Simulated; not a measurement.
## The complex V_S-Al_Cd in CdS (F-43m) at charge +2

Aim: the structure, spin and electronic states of V_S-Al_Cd in CdS (F-43m) with charge +2. The model is a cell of 54 host atoms with 1 site emptied and Al put on another atom's site.

Calculated with an electronic-structure code; plane-wave PAW DFT, r2SCAN; relaxation and single points of a defect supercell at fixed charge in a uniform background.

## Step 1: The starting structure

The cell holds 53 atoms: 26 Cd, 26 S and 1 Al. Its edges and angles: a = 12.471 Å, b = 12.471 Å, c = 12.471 Å, α = 60.0°, β = 60.0°, γ = 60.0°. It derives from CdS (space group F-43m). Nearest the centre at fractional (0.292, 0.625, 0.625): Al34 at 1.27 Å, Cd28 at 3.20 Å, Cd16 at 3.20 Å, Cd32 at 3.20 Å, S15 at 3.20 Å, S11 at 3.20 Å, S27 at 3.20 Å, S21 at 4.35 Å. The cell carries charge +2.

The host's dielectric constants go in as inputs: 6.49 for the electrons alone, 10.34 with the ions, computed on the host (DFPT, PBEsol, on the r2SCAN cell), and a cell off the functional's own equilibrium shifts the ionic part.

The cell's shortest repeat is 12.5 Å.

The run is spin-polarised, with the moment locked to 1 μB.

## Step 2: Relaxation, r2SCAN

Each atom starts 0.05 Å or so off its site in a random direction: a symmetric start keeps its symmetry, and would miss off-centre moves and Jahn–Teller distortions. Forces are taken at one point at (¼, ¼, ¼). The cell holds 2 electrons fewer than the neutral one, with a uniform background that keeps it neutral on the whole. The electron count is odd, so at least one spin is unpaired; this run locks the moment at 1 μB.

Contents of qp2_M1.relax/input.yaml:

```yaml
crystal:
  lattice:
    - [0.0, 8.81802968, 8.81802968]
    - [8.81802968, 0.0, 8.81802968]
    - [8.81802968, 8.81802968, 0.0]
  atoms:
    - { symbol: Cd, position: [0.0, 0.0, 0.0] }
    - { symbol: S, position: [0.25, 0.25, 0.25] }
    - { symbol: Cd, position: [0.0, 0.0, 0.33333333] }
    - { symbol: S, position: [0.25, 0.25, 0.58333333] }
    - { symbol: Cd, position: [0.0, 0.0, 0.66666667] }
    - { symbol: S, position: [0.25, 0.25, 0.91666667] }
    - { symbol: Cd, position: [0.0, 0.33333333, 0.0] }
    - { symbol: S, position: [0.25, 0.58333333, 0.25] }
    - { symbol: Cd, position: [0.0, 0.33333333, 0.33333333] }
    - { symbol: Cd, position: [0.0, 0.33333333, 0.66666667] }
    - { symbol: S, position: [0.25, 0.58333333, 0.91666667] }
    - { symbol: Cd, position: [0.0, 0.66666667, 0.0] }
    - { symbol: S, position: [0.25, 0.91666667, 0.25] }
    - { symbol: Cd, position: [0.0, 0.66666667, 0.33333333] }
    - { symbol: S, position: [0.25, 0.91666667, 0.58333333] }
    - { symbol: Cd, position: [0.0, 0.66666667, 0.66666667] }
    - { symbol: S, position: [0.25, 0.91666667, 0.91666667] }
    - { symbol: Cd, position: [0.33333333, 0.0, 0.0] }
    - { symbol: S, position: [0.58333333, 0.25, 0.25] }
    - { symbol: Cd, position: [0.33333333, 0.0, 0.33333333] }
    - { symbol: S, position: [0.58333333, 0.25, 0.58333333] }
    - { symbol: Cd, position: [0.33333333, 0.0, 0.66666667] }
    - { symbol: S, position: [0.58333333, 0.25, 0.91666667] }
    - { symbol: Cd, position: [0.33333333, 0.33333333, 0.0] }
    - { symbol: S, position: [0.58333333, 0.58333333, 0.25] }
    - { symbol: Cd, position: [0.33333333, 0.33333333, 0.33333333] }
    - { symbol: S, position: [0.58333333, 0.58333333, 0.58333333] }
    - { symbol: Cd, position: [0.33333333, 0.33333333, 0.66666667] }
    - { symbol: S, position: [0.58333333, 0.58333333, 0.91666667] }
    - { symbol: Cd, position: [0.33333333, 0.66666667, 0.0] }
    - { symbol: S, position: [0.58333333, 0.91666667, 0.25] }
    - { symbol: Cd, position: [0.33333333, 0.66666667, 0.33333333] }
    - { symbol: S, position: [0.58333333, 0.91666667, 0.58333333] }
    - { symbol: Al, position: [0.33333333, 0.66666667, 0.66666667] }
    - { symbol: S, position: [0.58333333, 0.91666667, 0.91666667] }
    - { symbol: Cd, position: [0.66666667, 0.0, 0.0] }
    - { symbol: S, position: [0.91666667, 0.25, 0.25] }
    - { symbol: Cd, position: [0.66666667, 0.0, 0.33333333] }
    - { symbol: S, position: [0.91666667, 0.25, 0.58333333] }
    - { symbol: Cd, position: [0.66666667, 0.0, 0.66666667] }
    - { symbol: S, position: [0.91666667, 0.25, 0.91666667] }
    - { symbol: Cd, position: [0.66666667, 0.33333333, 0.0] }
    - { symbol: S, position: [0.91666667, 0.58333333, 0.25] }
    - { symbol: Cd, position: [0.66666667, 0.33333333, 0.33333333] }
    - { symbol: S, position: [0.91666667, 0.58333333, 0.58333333] }
    - { symbol: Cd, position: [0.66666667, 0.33333333, 0.66666667] }
    - { symbol: S, position: [0.91666667, 0.58333333, 0.91666667] }
    - { symbol: Cd, position: [0.66666667, 0.66666667, 0.0] }
    - { symbol: S, position: [0.91666667, 0.91666667, 0.25] }
    - { symbol: Cd, position: [0.66666667, 0.66666667, 0.33333333] }
    - { symbol: S, position: [0.91666667, 0.91666667, 0.58333333] }
    - { symbol: Cd, position: [0.66666667, 0.66666667, 0.66666667] }
    - { symbol: S, position: [0.91666667, 0.91666667, 0.91666667] }
  host:
    repeats: [3, 3, 3]
    atoms:
      - { symbol: Cd, position: [0.0, 0.0, 0.0] }
      - { symbol: S, position: [0.75, 0.75, 0.75] }
total_charge: 2
basis:
  ecutwfc: 500
  xc_grid: 2
hamiltonian:
  xc: r2scan
  pseudopotentials: { kind: paw, paw: { folder: soft_1 } }
kpoints:
  mp_grid: { grid: [1, 1, 1], shift: [0.25, 0.25, 0.25] }
magnetization:
  spin_polarized: true
  initial_magnetization: 1
  spin_locking: { lock_magnetization: hard }
scf:
  occupations: { method: fixed }
  max_iter: 100
output:
  forces: true
  charged_corrections:
    epsilon: 6.49
    static_epsilon: 10.34
    defect_position: [0.291667, 0.625, 0.625]
relax:
  f_tol: 0.02
  max_steps: 80
  random_displacement: { amplitude: 0.05, seed: 8425 }
checkpoint:
  write: "../qp2_M1.relax.run"
  compress: false
  write_wavefunctions: true
  write_every: 100000
```

On the command line:

```
$ dft run input.yaml --threads 32 --pin off --max-ram 56524MiB --backend cuda --events-out ev --progress --plain --runs-dir out --max-vram 78GiB
```

Output:

```text
Warning: This run holds its total moment fixed (magnetization.spin_locking.lock_magnetization: hard) and mixes its density by anderson or broyden (scf.mixing.algorithm, typed or taken by auto). Slabs  [...]
Engine: dft, aarch64-unknown-linux-gnu
[...]
Pseudopotential: Cd, paw, valence charge 20, recommended cutoff 500 eV (meta_gga), soft_1/Cd.paw
Pseudopotential: S, paw, valence charge 6, recommended cutoff 500 eV (meta_gga), soft_1/S.paw
Pseudopotential: Al, paw, valence charge 3, recommended cutoff 500 eV (meta_gga), soft_1/Al.paw
Functional definition: r2SCAN
[...]
Crystal: 53 atoms, lattice volume = 1371.338 Å³
Basis set: ecut = 500 eV, 34717 PW (Γ), exchange–correlation on 192×192×192 points (8 copies of the dense FFT grid, shifted against one another)
[...]
SCF iter   1: F=—  HF=-239120.637118 eV  |F-HF|=—  |Δ(HF+E_count)|=         —  Δρ=2.05e-2 (↑1.92e-2 ↓2.05e-2)  dr2=2.08e1  dr2_τ=7.83e-2  dr2_m=2.05e-2  M=1.000 μB ∫|m|=1.029 μB  β_m=1.20  ethr=3.08e- [...]
[...]
spin=Collinear: Resta preconditioning applied to the charge; magnetization (m = ρ↑ − ρ↓) channel mixes plain (no charge-response kernel on spin).
SCF iter   2: F=—  HF=-239117.820529 eV  |F-HF|=—  |Δ(HF+E_count)|=    2.82e0  Δρ=1.23e-2 (↑1.23e-2 ↓1.22e-2)  dr2=8.31e0  dr2_τ=1.19e-1  dr2_m=1.26e-3  M=1.000 μB ∫|m|=1.099 μB  β_m=1.20  ethr=3.08e- [...]
[...]
SCF 1 converged in 12 iterations: F = -239117.635864 eV  dr2 = 1.37e-6
[...]
SCF 2 converged in 9 iterations: F = -239119.274232 eV  dr2 = 1.99e-5
[...]
SCF 7 converged in 10 iterations: F = -239119.556845 eV  dr2 = 3.00e-8
[...]
SCF 8 converged in 2 iterations: F = -239119.556845 eV  dr2 = 1.91e-8
[...]
--- Relaxed structure (7 steps of the walk, 7 accepted, 0 SCFs on fresh bases) ---
[...]
```

Run time: 14 s. Hardware: 1 × NVIDIA GB200 with 32 threads of Arm Neoverse V2, shared host; peak memory 3.2 GiB.

Relaxation path:

```
step  energy less that of the first step (eV)  largest force component (eV/Å)
   1                                   0.0000                          1.4868
   2                                  -1.6384                          0.5324
   3                                  -1.8601                          0.2990
   4                                  -1.8985                          0.1484
   5                                  -1.9077                          0.0831
   6                                  -1.9186                          0.0304
   7                                  -1.9210                          0.0165
```

The atoms that moved most (Å, from the sites as typed, ahead of the random displacement, the mean shift of all atoms taken out):

```
atom      dx      dy      dz  length
Cd28  -0.284   0.244  -0.284   0.470
Cd32  -0.284  -0.283   0.244   0.469
Cd16   0.244  -0.283  -0.282   0.468
 S27   0.145  -0.115  -0.113   0.217
 S11  -0.114  -0.114   0.144   0.216
 S15  -0.114   0.144  -0.114   0.216
Al34   0.073   0.073   0.072   0.126
  S8  -0.048  -0.048  -0.037   0.077
```

The largest force component ends at 0.0165 eV/Å, within the tolerance of 0.02 eV/Å. The energy fell by 1.92 eV, counted from the randomly displaced start.

Neighbours of the ideal centre at the end:

```
atom  distance (Å)
Al34         1.397
 S27         3.013
 S15         3.014
 S11         3.015
Cd32         3.652
Cd16         3.653
Cd28         3.654
 S21         4.326
 S13         4.326
 S25         4.327
  S6         4.329
 S47         4.329
 S51         4.329
Cd46         4.340
Cd50         4.340
Cd20         4.340
```

## Step 3: Single point

Defect states can disperse in a cell of this size, so the energy is taken again at a 2×2×2 shifted mesh, on the relaxed structure. This run also reports how far each state near the gap is spread, and the spin density at the nuclei.

The sampling is now a 2×2×2 shifted mesh.

Contents of qp2_M1.point/input.yaml:

```yaml
crystal:
  checkpoint: "../qp2_M1.relax.run"
  host: checkpoint
total_charge: 2
basis:
  ecutwfc: 500
  xc_grid: 2
hamiltonian:
  xc: r2scan
  pseudopotentials: { kind: paw, paw: { folder: soft_1 } }
kpoints:
  mp_grid: { grid: [2, 2, 2], shift: [0.5, 0.5, 0.5] }
magnetization:
  spin_polarized: true
  initial_magnetization: 1
  spin_locking: { lock_magnetization: hard }
scf:
  occupations: { method: fermi_dirac, width: 0.01 }
  max_iter: 100
output:
  forces: true
  eigenvalues: true
  charged_corrections:
    epsilon: 6.49
    static_epsilon: 10.34
    defect_position: [0.291667, 0.625, 0.625]
  eigenstates: { localisation: true }
  populations: true
  efg: {}
checkpoint:
  read: "../qp2_M1.relax.run"
  write: "../qp2_M1.point.run"
  compress: false
  write_wavefunctions: false
  write_every: 100000
```

Output:

```text
[...]
crystal.checkpoint: the structure is that of <dir>, a `relax` run, at its step 7: its result, under r2scan at a charge of 2 e; 53 atoms read, 0 with a starting moment; crystal.structure_sha256 for thi [...]
Cd: output.efg is read without spin–orbit coupling, which moves field gradients at and beside such atoms by some per cent and up to a factor of two; PAW files take it under magnetization.noncollinear  [...]
[...]
Crystal: 53 atoms, lattice volume = 1371.338 Å³
Basis set: ecut = 500 eV, 34717 PW (Γ), exchange–correlation on 192×192×192 points (8 copies of the dense FFT grid, shifted against one another)
Bands: 407, of which v1, the nominal top of the filled ones, is band 339 counted from 1 (338 counted from 0)
[...]
k-points: 4 of 8 (time reversal used)
[...]
SCF 1 converged in 12 iterations: F = -239121.027577 eV  dr2 = 2.44e-8
[...]
SCF converged after 12 iterations
[...]
--- Löwdin populations: 53 sites ---
[...]
spilling = 0.006933 (of n_electrons = 677.000000)
[...]
```

Wall time 11 s (1 × NVIDIA GB200 with 32 threads); peak memory 3.7 GiB.

Under r2SCAN at a 2×2×2 shifted mesh the largest force component on this structure is 0.15 eV/Å, so it isn't at rest in these settings.

From eigenstates.tsv, first k-point; energies on the run's zero. The participation number counts the atoms that a state is spread over, of 53; bands count from 0.

```
spin  band  energy (eV)  occupation  participation  largest share on  share
down   332        5.476        1.00           30.9               S19   0.06
down   333        5.532        1.00           28.5               S37   0.07
down   334        5.579        1.00           32.5               S37   0.06
down   335        5.579        1.00           32.5               S39   0.06
down   336        5.927        1.00           29.4               S19   0.06
down   337        5.927        1.00           29.4               S41   0.07
down   338        7.781        0.00           36.2              Al34   0.08
down   339        8.666        0.00           18.1              Al34   0.14
down   340        9.063        0.00           35.5              Al34   0.10
down   341        9.417        0.00           25.5              Cd32   0.11
down   342        9.417        0.00           25.5              Cd28   0.14
  up   333        5.522        1.00           27.5               S37   0.08
  up   334        5.574        1.00           32.3               S37   0.06
  up   335        5.574        1.00           32.3               S39   0.06
  up   336        5.923        1.00           29.2               S19   0.07
  up   337        5.923        1.00           29.2               S41   0.07
  up   338        7.112        1.00            5.6              Al34   0.40
  up   339        8.160        0.00           35.7              Al34   0.11
  up   340        8.884        0.00           25.8              Cd16   0.09
  up   341        9.332        0.00           38.9              Al34   0.05
  up   342        9.393        0.00           24.7              Cd16   0.12
  up   343        9.393        0.00           24.7              Cd28   0.14
```

Under r2SCAN at the first k-point of a 2×2×2 shifted mesh, the highest filled state is spin up, spread over 6 of 53 atoms, and the lowest empty one, 0.67 eV above it, is spin down, spread over 36 of 53 atoms.

The largest moments in the atoms' spheres: Al34 0.12, S15 0.03, S11 0.03, S27 0.03, S8 0.01, S45 0.01 μB.

Isotropic hyperfine couplings from the contact spin densities (Fermi contact term with core polarisation, no dipolar part), the largest:

```
atom  isotope  distance from the centre (Å)  contact spin density (e/Å³)  A (MHz)
Al34     27Al                          1.40                         4.39    759.0
Cd22    111Cd                          5.21                         1.42   -200.6
Cd52    111Cd                          5.21                         1.42   -200.5
Cd30    111Cd                          5.21                         1.42   -200.1
Cd16    111Cd                          3.65                        0.359    -50.6
Cd32    111Cd                          3.65                        0.357    -50.3
Cd28    111Cd                          3.65                        0.355    -50.0
Cd40    111Cd                          6.68                        0.327    -46.2
Cd18    111Cd                          6.68                        0.327    -46.2
Cd48    111Cd                          6.68                        0.327    -46.2
```

From the caveats of place-levels on the r2SCAN run of this state at a 2×2×2 shifted mesh, each cut to its opening words:

- charge +2 (1 μB): it parts from the run at its places by a charge that spreads by about 2.4 Å along one vector (1.8 Å or more is wide), by its potential at epsilon 6.49, taken [...]
- charge +2 (1 μB): flagged: stability check not made

## Step 4: Summary of results

| Item | Value |
| --- | --- |
| charge | +2 |
| total moment | 1.00 μB, locked in the input |
| energy gained in the first finished relaxation of this state as set up | 1.92 eV, from the randomly displaced start |
| largest displacement from the ideal sites | 0.47 Å |
| atoms nearest to the centre | Al 1.40, S 3.01, S 3.01, S 3.02, Cd 3.65, Cd 3.65, Cd 3.65 Å |
| highest filled state at the first k-point | spin up, spread over 6 of 53 atoms |
| lowest empty state at the first k-point | 0.67 eV above it, spin down, spread over 36 of 53 atoms |

At charge +2 the cell relaxes by 1.92 eV from its start (a figure that depends in part on that start) in its first finished relaxation; after the last one (r2SCAN) atoms stand up to 0.47 Å from the ideal sites; at the first k-point the highest filled state is spread over 6 of 53 atoms and the lowest empty one lies 0.67 eV above it. place-levels (r2SCAN) holds charge +2 at 1 μB, and puts (+3/+2) at 0.95 eV (no change of the lowest state) and (+2/+1) at 0.55 eV (no change of the lowest state) above the valence top, with a gap of 1.54 eV. The energy fell by 1.921 eV from the randomly displaced start; against the sites as typed, Cd28 ends farthest off, by 0.47 Å, once the mean shift is taken out. Against a neutral run at the same places, place-levels reads the difference in charge as wide (2.45 Å where it is widest against the cell, wide from 1.76 Å); the carrier so read can be that of either run. What this leaves open: r2SCAN makes the gap too small and tends to spread out bound carriers; spin–orbit coupling, which can matter with heavy atoms, is left out; force components of up to 0.15 eV/Å remain in a run at the final settings.

[Logs are printed without paths, hosts, clocks, repeated set-up lines and the standing remarks that a program may print on its own settings, such as how far it seeks lower states.]

[Hosts, paths, dates, database ids (printed as entryN), source tags and the programs' standing remarks are cut or masked in the printed files.]

[A defect's name tells the site on which it was built; relaxed atoms can leave that site.]

[For some hosts the program warned that the k-mesh of the response run may be too coarse for force constants and the static dielectric constant; such warnings are not shown here.]
